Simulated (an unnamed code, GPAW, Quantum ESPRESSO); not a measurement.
# Monolayer T-PbI2: surface electronic structure, part 8 of 8

How far below the vacuum do the levels of monolayer T-PbI2 lie, and where along the normal do they sit?

unnamed code, Quantum ESPRESSO 7.5 and GPAW 26.7.0; DFT, PBE, plane-wave PAW, default files, scalar-relativistic (the session's first sound run).

So far, ionisation potential, upper face (eV): step 3 (relaxing the atoms, PBE) 6.35; step 4 (layer-resolved bands, DOS and potential, PBE) 6.33; step 5 (with spin–orbit coupling, PBE spin-orbit) 6.19; step 7 (Quantum ESPRESSO: planar potential) 6.34; step 10 (GPAW, plane waves, PBE, GPAW) 6.33.

**11. GPAW with atomic orbitals (continued)**

Level of this step: DFT, PBE, PAW datasets of GPAW, numerical atomic orbitals (LCAO), scalar-relativistic (GPAW).

Peaks of A(k,E) at the labelled points: for each region the eleven nearest the zero at most, each over 6 % of that point's highest, and the highest may be left out; weight and spread sum the levels within three half widths or 0.3 eV, so near peaks share levels. Peaks of the spectral function, the first 40 of 46 rows:

```tsv
point	weight on	E (eV)	A (1/eV)	weight near the peak	rms spread of levels (eV)
K	total	-2.42	6.955	3	0.104
K	total	-2.22	4.385	3	0.104
K	total	-0.92	6.429	2	0
K	total	-0.16	3.312	1	0
K	top	-2.42	1.909	0.878	0.107
K	top	-2.22	1.407	0.878	0.107
K	top	-0.92	2.204	0.686	0
K	top	-0.16	1.201	0.364	0
K	middle	-2.42	1.207	0.403	0.058
K	middle	-0.92	0.361	0.11	0
K	middle	-0.16	0.41	0.126	0
Γ	total	-1.08	3.942	1	0
Γ	total	-0.74	7.921	4	0.106
Γ	total	-0.54	8.108	5	0.165
Γ	total	-0.32	4.583	3	0.11
Γ	total	2.68	3.279	1	0
Γ	total	3.52	6.412	2	0
Γ	top	-1.08	1.175	0.288	0
Γ	top	-0.72	2.712	1.431	0.106
Γ	top	-0.54	2.911	1.657	0.151
Γ	top	2.68	0.632	0.194	0
Γ	top	3.52	0.664	0.205	0
Γ	middle	-1.08	0.362	0.095	0
Γ	middle	-0.74	0.616	0.231	0.096
Γ	middle	-0.52	0.423	0.438	0.204
Γ	middle	-0.3	0.725	0.275	0.1
Γ	middle	2.68	0.449	0.126	0
Γ	middle	3.52	3.37	1.058	0
M	total	-2.86	3.235	1	0
M	total	-1.78	4.26	2	0.08
M	total	-1.64	4.274	2	0.08
M	total	-0.9	4.032	2	0.117
M	total	-0.66	5.004	3	0.15
M	total	3.4	3.268	1	0
M	top	-2.86	0.894	0.276	0
M	top	-1.78	1.219	0.574	0.08
M	top	-1.64	1.243	0.574	0.08
M	top	-0.9	1.378	0.729	0.116
M	top	-0.66	1.799	1.029	0.146
M	top	3.4	0.582	0.178	0
```

From the valence-band maximum. Planar mean, electrostatic potential against z:

```tsv
z (Å)	planar mean, electrostatic potential (eV)
0.0	6.09
0.5	6.09
1.0	6.09
1.5	6.09
2.0	6.09
2.5	6.09
3.0	6.09
3.5	6.09
4.0	6.09
4.5	6.09
5.0	6.08
5.5	6.02
6.0	5.61
6.5	3.62
7.0	-3.40
7.5	-10.0
8.0	-2.84
8.5	-0.359
9.0	-6.72
9.5	-9.65
10.0	-1.98
10.5	-0.724
11.0	-7.91
11.5	-7.41
12.0	1.67
12.5	5.14
13.0	5.93
13.5	6.07
14.0	6.09
14.5	6.09
15.0	6.09
15.5	6.09
16.0	6.09
16.5	6.09
17.0	6.09
17.5	6.09
18.0	6.09
18.5	6.09
```

The DOS has structure finer than the step of the table below, so its rows give means over 0.5 eV, whole bins alone (the curve runs from -17.4 to 7.92 eV). Peaks (eV: height): -15.98: 43.3, -11.08: 9.80, -0.88: 9.77, 3.72: 8.19.

Table of DOS by E, zero at the valence-band maximum; means over each step:

E (eV), DOS (states/eV/cell) and a bar:
```
    -17.0        0.0 
    -16.5        0.3 
    -16.0       19.6 ##############################
    -15.5        0.1 
    -15.0        0.0 
    -14.5        0.0 
    -14.0        0.0 
    -13.5        0.0 
    -13.0        0.0 
    -12.5        0.0 
    -12.0        0.2 
    -11.5        2.7 ####
    -11.0        5.1 ########
    -10.5        0.0 
    -10.0        0.0 
     -9.5        0.0 
     -9.0        0.0 
     -8.5        0.0 
     -8.0        0.0 
     -7.5        0.4 #
     -7.0        3.1 #####
     -6.5        0.6 #
     -6.0        0.0 
     -5.5        0.0 
     -5.0        0.0 
     -4.5        0.0 
     -4.0        0.0 
     -3.5        0.0 
     -3.0        0.5 #
     -2.5        2.4 ####
     -2.0        4.0 ######
     -1.5        3.3 #####
     -1.0        6.8 ##########
     -0.5        4.3 #######
      0.0        2.5 ####
      0.5        0.0 
      1.0        0.0 
      1.5        0.0 
      2.0        0.0 
      2.5        0.1 
      3.0        0.8 #
      3.5        3.8 ######
      4.0        4.7 #######
      4.5        2.6 ####
      5.0        0.0 
      5.5        0.0
```

Levels are drawn here with a half width of 0.1 eV, so heights of A(k,E) don't compare between steps with other widths.

**12. The programs side by side**

Each program ran the same cell and functional with its own potentials and basis. Levels are from each run's zero of energy. The LCAO run uses a double-zeta polarised basis, which isn't converged: its levels can miss those of plane waves by tenths of an eV or more, filled ones included.

```tsv
quantity	unnamed code	QE	GPAW	GPAW LCAO
ionisation potential, upper face (eV)	6.35	6.36	6.35	6.11
gap on the path (eV)	2.58	2.58	2.56	2.65
level at K (eV)	-2.39	-2.38	-2.40	-2.43
level at K (eV)	-2.16	-2.16	-2.18	-2.21
level at K (eV)	-0.93	-0.92	-0.94	-0.93
level at K (eV)	-0.17	-0.17	-0.17	-0.16
level at Γ (eV)	-1.11	-1.10	-1.13	-1.08
level at Γ (eV)	-0.74	-0.73	-0.75	-0.74
level at Γ (eV)	-0.50	-0.50	-0.52	-0.53
level at Γ (eV)	-0.34	-0.35	-0.34	-0.30
level at M (eV)	-1.60	-1.59	-1.61	-1.64
level at M (eV)	-0.90	-0.90	-0.91	-0.91
level at M (eV)	-0.65	-0.64	-0.66	-0.68
level at M (eV)	-0.58	-0.58	-0.58	-0.55
```

**13. Results**

| Quantity | Value |
| --- | --- |
| ionisation potential | 6.33 eV |
| electron affinity (Kohn–Sham) | 3.75 eV |

In words: The valence top of monolayer T-PbI2 lies 6.33 eV below the vacuum and the lowest empty level 3.75 eV without spin–orbit coupling (6.19 and 4.38 eV with it). The gap on the path is indirect, from a point between K and Γ to Γ; with spin–orbit coupling it is indirect, from a point between K and Γ to Γ, 1.81 eV. The scalar-relativistic gap is 0.37 eV wider than in the crystal as given, the usual direction, since the bands that disperse along the stacking narrow in few sheets; relaxation of the sheet may add to it. At 21.2 eV the valence spectrum has its highest listed peaks within 9.65 eV at 0.9 eV (I 5p), 1.7 eV (I 5p) and 2.5 eV (I 5p). At 1486.7 eV the valence spectrum has its highest listed peaks within 13 eV at 0.9 eV (I 5p), 1.7 eV (I 5p), 2.5 eV (I 5p), 7.0 eV (Pb 6s) and 11.1 eV (I 5s), and the deeper Pb 5d line at 15.9 eV is higher still (without the spin–orbit splitting that a measurement shows). The shell named is the one with most of the intensity, cross sections included, not always the one with most states there. With spin-orbit coupling on, the ionisation potential moves from 6.33 to 6.19 eV. The plane-wave programs agree on the ionisation potential, upper face to 0.02 eV. The plane-wave programs agree on the gap on the path to 0.02 eV. Over the 12 levels in this table, those of QE differ from the unnamed code's by 0.005 eV on average and 0.008 eV at most, matching each to the nearest level within 0.3 eV. Over the 12 levels in this table, those of GPAW differ from the unnamed code's by 0.011 eV on average and 0.019 eV at most, matching each to the nearest level within 0.3 eV. Over the 12 levels in this table, those of GPAW LCAO differ from the unnamed code's by 0.027 eV on average and 0.046 eV at most, matching each to the nearest level within 0.3 eV. The in-plane lattice is the parent's, not this functional's own, and band edges are sensitive to such strain. Where the k-mesh misses a band edge that the path finds, ionisation potential and affinity are moved to the path's edges (steps: bands, qe potential, gpaw and gpaw lcao). Semilocal functionals put filled localised shells such as Pb 5d too near the top of the filled states. The affinity uses the Kohn–Sham gap, which is too small, so the true affinity is lower and the true ionisation potential usually higher.

Measured cost of this study's runs, whether or not they are used above (PbI2, 3 atoms), on shared hosts:

| program | run | level | k-mesh | cutoff | hardware | wall time |
| --- | --- | --- | --- | --- | --- | --- |
| unnamed code | SCF, states at listed k-points, fields at the nuclei and DOS | PBE | 6×6×1 | 420 eV | 4 threads of Intel Xeon Platinum 8488C (Sapphire Rapids) | 6.2 s |
| unnamed code | SCF and bands | PBE, spin-orbit | 6×6×1 | 420 eV | 4 threads of Intel Xeon Platinum 8488C (Sapphire Rapids) | 66 s |

Each time is that of one step. Some steps read the files of earlier runs, which need not all be listed here.

[Logs are printed without paths, hosts, clocks, repeated set-up lines and the standing remarks that a program may print on its own settings, such as how far it seeks lower states.]

[Hosts, paths, dates, database ids (printed as entryN), source tags and the programs' standing remarks are cut or masked in the printed files.]

[Maps of the electrostatic potential energy from the unnamed code leave out the sawtooth potential of an applied field or a dipole correction, so their vacuum need not be flat; work functions include it.]
